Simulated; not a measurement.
# Bilayer P: surface electronic structure, part 3 of 3

How far below the vacuum do the levels of bilayer P lie, and where along the normal do they sit?

DFT, PBE, plane-wave PAW, default files, scalar-relativistic.

So far, work function, upper face (eV): step 3 (relaxation) 4.35; step 4 (layer-resolved bands, DOS and potential) 4.33.

### Step 5. Before relaxation

The unrelaxed cell shows how much of the result comes from relaxation.

Contents of input.yaml:

```yaml
crystal:
  lattice:
    - [4.3793, 0.0, 0.0]
    - [0.0, 3.3164, 0.0]
    - [0.0, 0.0, 22.37276816]
  atoms:
    - { symbol: P, position: [0.41932, 0.5, 0.664771031] }
    - { symbol: P, position: [0.08068, 0.0, 0.664771031] }
    - { symbol: P, position: [0.91932, 0.0, 0.569531669] }
    - { symbol: P, position: [0.58068, 0.5, 0.569531669] }
    - { symbol: P, position: [0.41932, 0.0, 0.430468331] }
    - { symbol: P, position: [0.08068, 0.5, 0.430468331] }
    - { symbol: P, position: [0.91932, 0.5, 0.335228969] }
    - { symbol: P, position: [0.58068, 0.0, 0.335228969] }
kpoints:
  mp_grid: { grid: [6, 8, 1] }
scf:
  occupations: { method: fermi_dirac, width: 0.02 }
  n_extra_bands: 8
hamiltonian:
  xc: pbe
  pseudopotentials: { kind: paw }
output:
  forces: true
  write_potential: true
  volumetric_format: []
  efg: { contact_densities: true }
  dos:
    projected: true
    de: 0.05
    e_range: [-30, 12]
    method: { smearing: { sigma: 0.12, scheme: gaussian } }
  eigenstates:
    kpoints:
      - [0.5, 0.0, 0.0]
      - [0.45, 0.0, 0.0]
      - [0.4, 0.0, 0.0]
      - [0.35, 0.0, 0.0]
      - [0.3, 0.0, 0.0]
      - [0.25, 0.0, 0.0]
      # [... 40 more points ...]
      - [0.5, 0.07142857, 0.0]
      - [0.5, 0.03571429, 0.0]
    e_range: [-8.0, 6.0]
    unfold:
      supercell_matrix: [[1, 0, 0], [0, 1, 0], [0, 0, 1]]
      layers: { axis: 3, edges: [0.15644, 0.417614, 0.582386, 0.582832, 0.84356] }
```

Command:

```sh
> dft run input.yaml --threads 2 --pin off --max-ram 4096MiB --backend cpu --events-out ev --progress --plain --runs-dir out
```

Numbers of over 12 decimals in the logs are rounded to 6 here.

Log:

```text
[...]
Crystal: 8 atoms, lattice volume = 324.931 Å³
Basis set: ecut = 420 eV, 6403 PW (Γ), exchange–correlation on 60×48×300 points (8 copies of the dense FFT grid, shifted against one another)
Bands: 28, of which v1, the nominal top of the filled ones, is band 20 counted from 1 (19 counted from 0)
Symmetry: 8 space group operations
[...]
k-points: 20 of 48
[...]
SCF iter   1: F=—  HF=-6045.289595 eV  |F-HF|=—  |Δ(HF+E_count)|=         —  Δρ=1.90e-3  dr2=9.80e-2  ethr=1.77e-3  ⟨swp⟩=10.6  Hψ=3970  notcnv=0  defer=1
[...]
SCF iter   7: F=-6045.279276 eV  HF=-6045.279276 eV  |F-HF|=7.85e-9  |Δ(HF+E_count)|=   7.16e-8  Δρ=2.73e-6  dr2=2.90e-8  ethr=2.50e-10  ⟨swp⟩=18.4  Hψ=5322  notcnv=0
SCF 1 converged in 7 iterations: F = -6045.279276 eV  dr2 = 2.90e-8
[...]
SCF converged after 7 iterations
Free energy (F): -6045.279276 eV
[...]
Internal energy: -6045.279260 eV  (E = F + TS)
E sigma→0 (E₀):  -6045.279268 eV
Entropy (-TS):   -0.000016 eV (-0.002 meV/atom)
Fermi energy:    1.260167 eV
[...]
--- Forces (eV/Å), atoms counted from 1 ---
  atom   1  P     -0.00244370    -0.00000000     0.10818530
  atom   2  P      0.00244370    -0.00000000     0.10818530
  atom   3  P      0.05509180     0.00000000    -0.03619139
  atom   4  P     -0.05509180     0.00000000    -0.03619139
  atom   5  P      0.05509180     0.00000000     0.03619139
  atom   6  P     -0.05509180     0.00000000     0.03619139
  atom   7  P     -0.00244370    -0.00000000    -0.10818530
  atom   8  P      0.00244370    -0.00000000    -0.10818530
  max |Σ_I F_I| component: 1.39e-16 eV/Å
[...]
atom   1  P  V_zz =    -8.066034   η = 0.0641   by run symmetry: allowed
            electrostatic potential = -1486.121143 V   contact ρ = 16026.373136 e/Å³
  atom   2  P  V_zz =    -8.066034   η = 0.0641   by run symmetry: allowed
            electrostatic potential = -1486.121143 V   contact ρ = 16026.373136 e/Å³
  atom   3  P  V_zz =    -7.605021   η = 0.0588   by run symmetry: allowed
            electrostatic potential = -1486.067603 V   contact ρ = 16026.552104 e/Å³
  atom   4  P  V_zz =    -7.605021   η = 0.0588   by run symmetry: allowed
            electrostatic potential = -1486.067603 V   contact ρ = 16026.552104 e/Å³
  atom   5  P  V_zz =    -7.605021   η = 0.0588   by run symmetry: allowed
            electrostatic potential = -1486.067603 V   contact ρ = 16026.552104 e/Å³
  atom   6  P  V_zz =    -7.605021   η = 0.0588   by run symmetry: allowed
            electrostatic potential = -1486.067603 V   contact ρ = 16026.552104 e/Å³
  atom   7  P  V_zz =    -8.066034   η = 0.0641   by run symmetry: allowed
            electrostatic potential = -1486.121143 V   contact ρ = 16026.373136 e/Å³
  atom   8  P  V_zz =    -8.066034   η = 0.0641   by run symmetry: allowed
            electrostatic potential = -1486.121143 V   contact ρ = 16026.373136 e/Å³
--- Band table (eV; the first three rows and the last of 20) ---
  k-point 0: bands = [... 16 lower, -1.0781, -0.9409, 0.3131, 1.1269, 1.3935, 1.9663, 2.0294, 2.2556, ... 4 higher]
  k-point 1: bands = [... 16 lower, -1.3616, -0.8424, 0.3428, 0.9579, 1.5584, 2.1068, 3.1755, 3.3345, ... 4 higher]
  k-point 2: bands = [... 16 lower, -1.2323, -0.7257, 0.0957, 0.2678, 1.7470, 1.8539, 2.2643, 2.7408, ... 4 higher]
  k-point 19: bands = [... 16 lower, -0.7292, -0.7292, -0.7292, -0.7292, 3.1451, 3.1451, 3.1451, 3.1451, ... 4 higher]
```

It took 19 s on 2 threads of Arm Neoverse V1, shared host; peak memory 0.61 GiB; 38 s of CPU time.

Numbers from this step:

| Item | Value |
| --- | --- |
| free energy | -6045.2793 eV |
| Fermi energy | 1.260 eV |
| gap by band count | 0.2666 eV |
| share of occupied states in no projected shell | 0.0162 of the occupied states in the window |
| DOS at the Fermi level | 0.1374 states/eV/cell |
| work function, upper face | 4.390 eV |
| work function, lower face | 4.390 eV |

A(k,E), total over k along the path and E. Zero: Fermi level.

Ten even steps from '0' (0.04 eV⁻¹) to '9' (6.34 eV⁻¹), each cell a mean:
```
234455432332379535200000000011
001134432343367773000000000000
000012332113321220000000000000
001002332100000000000000000000
023112112210000000000000000000
232322222232000000000000001332
511432100113200001111111125777
322242111222321134556644455213
142345532223354455544443342011
256534553222356632111123421112
965111124222357510000001244459
676311102333356751000001432267
345643210122331264100003444472
312454441123210015410025212754
121244345332111112541152001511
012235567521235531266641004200
000122335654565676469920024000
000001223666421124666742252000
000002222341100001121255640000
000023221131000000000014310000
000120000002000000000000000000
000200000002000000000000000000
```
Columns: k along the path (Å⁻¹) from 0 to 3.33; rows upwards: E (eV) from -7.7 to 1.15.

Peaks of A(k,E) at the labelled points: for each region the eleven nearest the zero at most, each over 6 % of that point's highest, and the highest may be left out; weight and spread sum the levels within three half widths or 0.3 eV, so near peaks share levels. Peaks of the spectral function, the first 40 of 59 rows:

| point | weight on | E (eV) | A (1/eV) | weight near the peak | rms spread of levels (eV) |
| --- | --- | --- | --- | --- | --- |
| X | total | -4.26 | 3.55 | 2 | 0 |
| X | total | -3.2 | 9.559 | 6 | 0.028 |
| X | total | -1.48 | 5.105 | 4 | 0.109 |
| X | top | -4.26 | 1.092 | 0.61 | 0 |
| X | top | -3.18 | 3.215 | 2.003 | 0.024 |
| X | top | -1.52 | 1.841 | 1.437 | 0.108 |
| X | middle | -4.26 | 1.362 | 0.779 | 0 |
| X | middle | -3.2 | 3.145 | 1.979 | 0.031 |
| X | middle | -1.42 | 1.469 | 1.115 | 0.107 |
| Γ | total | -6.7 | 1.922 | 2 | 0.278 |
| Γ | total | -6.16 | 2.092 | 2 | 0.278 |
| Γ | total | -5.26 | 3.888 | 4 | 0.212 |
| Γ | total | -5.02 | 3.803 | 4 | 0.212 |
| Γ | total | -4.14 | 3.451 | 2 | 0.046 |
| Γ | total | -2.36 | 4.234 | 4 | 0.19 |
| Γ | total | -0.94 | 1.968 | 1 | 0 |
| Γ | total | 0.1 | 2.749 | 2 | 0.133 |
| Γ | total | 0.76 | 4.125 | 3 | 0.124 |
| Γ | top | -6.7 | 0.621 | 0.66 | 0.278 |
| Γ | top | -6.16 | 0.7 | 0.66 | 0.278 |
| Γ | top | -5.26 | 1.216 | 1.287 | 0.211 |
| Γ | top | -5.02 | 1.268 | 1.287 | 0.211 |
| Γ | top | -4.14 | 1.16 | 0.677 | 0.046 |
| Γ | top | -2.4 | 1.274 | 1.208 | 0.19 |
| Γ | top | -0.94 | 0.641 | 0.328 | 0 |
| Γ | top | 0.1 | 0.891 | 0.645 | 0.133 |
| Γ | top | 0.76 | 1.318 | 0.983 | 0.128 |
| Γ | middle | -6.7 | 0.679 | 0.679 | 0.278 |
| Γ | middle | -6.16 | 0.689 | 0.679 | 0.278 |
| Γ | middle | -5.26 | 1.445 | 1.416 | 0.213 |
| Γ | middle | -4.16 | 1.122 | 0.639 | 0.046 |
| Γ | middle | -2.34 | 1.685 | 1.572 | 0.189 |
| Γ | middle | -0.94 | 0.684 | 0.343 | 0 |
| Γ | middle | 0.1 | 0.96 | 0.705 | 0.133 |
| Γ | middle | 0.76 | 1.477 | 1.025 | 0.115 |
| Y | total | -5.32 | 6.046 | 4 | 0.054 |
| Y | total | -3.3 | 6.956 | 6 | 0.246 |
| Y | total | -2.78 | 4.858 | 8 | 0.37 |
| Y | total | -2.46 | 4.412 | 4 | 0.176 |
| Y | total | 0.76 | 7.187 | 8 | 0.272 |

The DOS has structure finer than the step of the table below, so its rows give means over 0.5 eV, whole bins alone (the curve runs from -17.6 to 0.925 eV). Peaks (eV: height): total -9.78: 4.98, -5.67: 6.14, -3.98: 7.92, -3.17: 4.92, -2.38: 5.95, -1.77: 7.09, 0.82: 5.02; P 3p -6.28: 3.78, -5.67: 5.62, -3.98: 6.87, -3.17: 4.38, -2.38: 4.87, -1.77: 5.94, 0.82: 3.57; P 3s -14.97: 2.04, -14.38: 1.84, -13.57: 2.19, -12.97: 3.35, -12.47: 2.66, -10.28: 2.90, -9.78: 3.00.

DOS against E, zero at the Fermi level; means over each step; values in states/eV/cell:

| E (eV) | total | P 3p | P 3s |
| --- | --- | --- | --- |
| -16.5 | 0 | 0 | 0 |
| -16.0 | 0.134 | 0.0168 | 0.117 |
| -15.5 | 1.37 | 0.250 | 1.12 |
| -15.0 | 1.85 | 0.465 | 1.38 |
| -14.5 | 1.58 | 0.434 | 1.14 |
| -14.0 | 1.86 | 0.549 | 1.30 |
| -13.5 | 2.01 | 0.542 | 1.45 |
| -13.0 | 3.35 | 0.916 | 2.42 |
| -12.5 | 2.65 | 0.695 | 1.94 |
| -12.0 | 0.811 | 0.231 | 0.575 |
| -11.5 | 0.657 | 0.222 | 0.431 |
| -11.0 | 0.704 | 0.268 | 0.430 |
| -10.5 | 2.01 | 0.800 | 1.19 |
| -10.0 | 3.42 | 1.33 | 2.05 |
| -9.5 | 2.60 | 1.04 | 1.53 |
| -9.0 | 1.90 | 0.816 | 1.06 |
| -8.5 | 1.37 | 0.619 | 0.732 |
| -8.0 | 1.20 | 0.598 | 0.585 |
| -7.5 | 0.245 | 0.115 | 0.127 |
| -7.0 | 1.80 | 1.16 | 0.613 |
| -6.5 | 2.84 | 2.52 | 0.270 |
| -6.0 | 3.58 | 3.29 | 0.219 |
| -5.5 | 5.36 | 4.63 | 0.630 |
| -5.0 | 3.56 | 2.93 | 0.570 |
| -4.5 | 3.15 | 2.61 | 0.478 |
| -4.0 | 6.03 | 5.23 | 0.685 |
| -3.5 | 4.11 | 3.69 | 0.322 |
| -3.0 | 3.78 | 3.29 | 0.392 |
| -2.5 | 4.30 | 3.62 | 0.539 |
| -2.0 | 5.45 | 4.53 | 0.784 |
| -1.5 | 3.90 | 3.25 | 0.534 |
| -1.0 | 1.95 | 1.64 | 0.235 |
| -0.5 | 0.356 | 0.301 | 0.0414 |
| 0.0 | 0.281 | 0.230 | 0.0348 |
| 0.5 | 1.68 | 1.23 | 0.260 |

The planar mean, electrostatic potential oscillates, so the rows of the table below give means over windows of 1 Å about each position, cut where the curve ends. Its maxima inside the range that stand out by 2 % of the span (Å: eV): 8.5: -0.957, 11.2: 3.26, 13.9: -0.957. Its minima: 7.5: -16.1, 9.5: -16.0, 12.8: -16.0, 14.9: -16.1.

From the Fermi level. The planar mean, electrostatic potential by z; means over each step:

| z (Å) | planar mean, electrostatic potential (eV) |
| --- | --- |
| 0 | 4.39 |
| 1 | 4.39 |
| 2 | 4.39 |
| 3 | 4.39 |
| 4 | 4.39 |
| 5 | 4.34 |
| 6 | 3.38 |
| 7 | -7.83 |
| 8 | -8.80 |
| 9 | -6.88 |
| 10 | -10.0 |
| 11 | 2.43 |
| 12 | -3.75 |
| 13 | -12.0 |
| 14 | -3.99 |
| 15 | -12.8 |
| 16 | 1.39 |
| 17 | 4.24 |
| 18 | 4.38 |
| 19 | 4.39 |
| 20 | 4.39 |
| 21 | 4.39 |
| 22 | 4.39 |

Levels are drawn here with a half width of 0.2 eV, so heights of A(k,E) don't compare between steps with other widths.

Side by side:

| quantity | this run | base run | difference |
| --- | --- | --- | --- |
| work function, upper face (eV) | 4.3902 | 4.3308 | 0.0594 |
| work function, lower face (eV) | 4.3902 | 4.3308 | 0.0594 |
| DOS at the Fermi level (states/eV/cell) | 0.1374 | 0.2054 | -0.068 |

The two runs differ clearly in the work function, upper face: 4.39 eV against 4.33 eV.

### Step 6. Constant-energy maps

Analysers record intensity over the zone at fixed energy, so the same weights are taken on a square grid of wave vectors.

Contents of input.yaml:

```yaml
crystal:
  lattice:
    - [4.3793, 0.0, 0.0]
    - [0.0, 3.3164, 0.0]
    - [0.0, 0.0, 22.37276816]
  atoms:
    - { symbol: P, position: [0.4193291259, 0.5, 0.6609755548] }
    - { symbol: P, position: [0.0806708741, 0.0, 0.6609755548] }
    - { symbol: P, position: [0.9199476442, 0.0, 0.5656110024] }
    - { symbol: P, position: [0.5800523558, 0.5, 0.5656110024] }
    - { symbol: P, position: [0.4199476442, 0.0, 0.4343889976] }
    - { symbol: P, position: [0.0800523558, 0.5, 0.4343889976] }
    - { symbol: P, position: [0.9193291259, 0.5, 0.3390244452] }
    - { symbol: P, position: [0.5806708741, 0.0, 0.3390244452] }
kpoints:
  mp_grid: { grid: [6, 8, 1] }
scf:
  occupations: { method: fermi_dirac, width: 0.02 }
  n_extra_bands: 8
hamiltonian:
  xc: pbe
  pseudopotentials: { kind: paw }
output:
  forces: true
  write_potential: true
  volumetric_format: []
  eigenstates:
    kpoints:
      - [0.18104, 0.3798098, 0.0]
      - [0.262936, 0.3798098, 0.0]
      - [0.344832, 0.3798098, 0.0]
      - [0.426728, 0.3798098, 0.0]
      - [-0.491376, 0.3798098, 0.0]
      - [-0.40948, 0.3798098, 0.0]
      # [... 113 more points ...]
      - [-0.081896, 0.0, 0.0]
      - [0.0, 0.0, 0.0]
    e_range: [-3.0, 1.5]
    unfold:
      supercell_matrix: [[1, 0, 0], [0, 1, 0], [0, 0, 1]]
      layers: { axis: 3, edges: [0.15644, 0.417614, 0.582386, 0.582832, 0.84356] }
```

Log:

```text
[...]
Crystal: 8 atoms, lattice volume = 324.931 Å³
Basis set: ecut = 420 eV, 6403 PW (Γ), exchange–correlation on 60×48×300 points (8 copies of the dense FFT grid, shifted against one another)
Bands: 28, of which v1, the nominal top of the filled ones, is band 20 counted from 1 (19 counted from 0)
Symmetry: 8 space group operations
[...]
k-points: 20 of 48
[...]
SCF iter   1: F=—  HF=-6045.249878 eV  |F-HF|=—  |Δ(HF+E_count)|=         —  Δρ=1.77e-3  dr2=8.51e-2  ethr=1.77e-3  ⟨swp⟩=10.4  Hψ=3926  notcnv=0
[...]
SCF iter   7: F=-6045.241436 eV  HF=-6045.241436 eV  |F-HF|=3.80e-8  |Δ(HF+E_count)|=   1.12e-8  Δρ=4.07e-6  dr2=7.36e-8  ethr=2.50e-10  ⟨swp⟩=18.4  Hψ=5379  notcnv=0
SCF 1 converged in 7 iterations: F = -6045.241436 eV  dr2 = 7.36e-8
[...]
SCF converged after 7 iterations
Free energy (F): -6045.241436 eV
[...]
Internal energy: -6045.241404 eV  (E = F + TS)
E sigma→0 (E₀):  -6045.241420 eV
Entropy (-TS):   -0.000033 eV (-0.004 meV/atom)
Fermi energy:    1.328866 eV
[...]
--- Forces (eV/Å), atoms counted from 1 ---
  atom   1  P      0.00488963     0.00000000     0.11578228
  atom   2  P     -0.00488963     0.00000000     0.11578228
  atom   3  P      0.01057015     0.00000000     0.04453786
  atom   4  P     -0.01057015     0.00000000     0.04453786
  atom   5  P      0.01057015     0.00000000    -0.04453786
  atom   6  P     -0.01057015     0.00000000    -0.04453786
  atom   7  P      0.00488963     0.00000000    -0.11578228
  atom   8  P     -0.00488963     0.00000000    -0.11578228
  max |Σ_I F_I| component: 8.33e-17 eV/Å
--- Band table (eV; the first three rows and the last of 20) ---
  k-point 0: bands = [... 16 lower, -1.0469, -0.9489, 0.1960, 1.2115, 1.4467, 1.9761, 2.0316, 2.2853, ... 4 higher]
  k-point 1: bands = [... 16 lower, -1.3878, -0.8451, 0.2536, 1.0180, 1.6077, 2.1482, 3.1443, 3.3533, ... 4 higher]
  k-point 2: bands = [... 16 lower, -1.2549, -0.7131, 0.0423, 0.2695, 1.6403, 1.8530, 2.3267, 2.8288, ... 4 higher]
  k-point 19: bands = [... 16 lower, -0.7681, -0.7681, -0.7681, -0.7681, 3.1704, 3.1704, 3.1704, 3.1704, ... 4 higher]
```

The job ended after 34 s (2 threads; peak memory 0.82 GiB; 67 s of CPU time).

Numbers from this step:

| Property | Result |
| --- | --- |
| free energy | -6045.2414 eV |
| Fermi energy | 1.329 eV |
| gap by band count | 0.2353 eV |
| work function, upper face | 4.331 eV |
| work function, lower face | 4.331 eV |

A(k, E = -0.30 eV), top over kx and ky. Zero: Fermi level; centre [0, 0, 0]; axes [1, 0, 0], [0, 1, 0].

Ten even steps from '_' (0.01 eV⁻¹) to '@' (1.91 eV⁻¹):
```
__________________________________________
__________________________________________
__________________________________________
__________________________________________
__________________________________________
__________________________________________
__________________________________________
__________________________________________
____________________@@____________________
____________________..____________________
__________________..__..__________________
____________________..____________________
____________________@@____________________
__________________________________________
__________________________________________
__________________________________________
__________________________________________
__________________________________________
__________________________________________
__________________________________________
__________________________________________
```
Columns: kx (Å⁻¹) from -1.18 to 1.18; rows upwards: ky (Å⁻¹) from -1.18 to 1.18.

A(k, E = -0.80 eV), top over kx and ky. Zero: Fermi level; centre [0, 0, 0]; axes [1, 0, 0], [0, 1, 0].

Ten even steps from '_' (0.01 eV⁻¹) to '@' (3.44 eV⁻¹):
```
__________________________________________
__________________________________________
__________________________________________
__________________________________________
__________________________________________
__________________________________________
__________________________________________
__________________::__::__________________
__________________________________________
____--____..::______________::..____--____
____##..__==@@______________@@==__..##____
____--____..::______________::..____--____
__________________________________________
__________________::__::__________________
__________________________________________
__________________________________________
__________________________________________
__________________________________________
__________________________________________
__________________________________________
__________________________________________
```
Columns: kx (Å⁻¹) from -1.18 to 1.18; rows upwards: ky (Å⁻¹) from -1.18 to 1.18.

Levels are drawn here with a half width of 0.05 eV, so heights of A(k,E) don't compare between steps with other widths.

In the map at -0.30 eV the intensity peaks 0.23 Å⁻¹ from the map's centre (the map runs past the first zone), and 0 % of the points pass 30 % of that peak; the grid step of 0.12 Å⁻¹ is coarse against sharp contours.

### Step 7. Summary of results

```yaml
work_function: 4.33 eV
```

What this shows: The Fermi level of bilayer P lies 4.33 eV below the vacuum. At 21.2 eV the valence spectrum has its highest listed peaks within 10.8 eV at 1.9 eV (P 3p), 2.4 eV (P 3p), 4.0 eV (P 3p), 5.7 eV (P 3p) and 9.9 eV (P 3p). At 1486.7 eV the valence spectrum has its highest listed peaks within 17.2 eV at 1.9 eV (P 3p), 2.4 eV (P 3p), 4.0 eV (P 3p), 9.9 eV (P 3s) and 13.0 eV (P 3s). The shell named is the one with most of the intensity, cross sections included, not always the one with most states there. In the main run, from 1486.7 eV towards hard X-rays the P 3s share grows by 22 points, as its cross section falls more slowly with photon energy than those of the shells it gains on. With the starting positions, the work function moves from 4.33 to 4.39 eV. The in-plane lattice is the parent's, not this functional's own. Small or evenly spaced maxima in the DOS and spectra can be ripples of the k-mesh.

[Logs are printed without paths, hosts, clocks, repeated set-up lines and the standing remarks that a program may print on its own settings, such as how far it seeks lower states.]

[Hosts, paths, dates, database ids (printed as entryN), source tags and the programs' standing remarks are cut or masked in the printed files.]

[Maps of the electrostatic potential energy from the program leave out the sawtooth potential of an applied field or a dipole correction, so their vacuum need not be flat; work functions include it.]
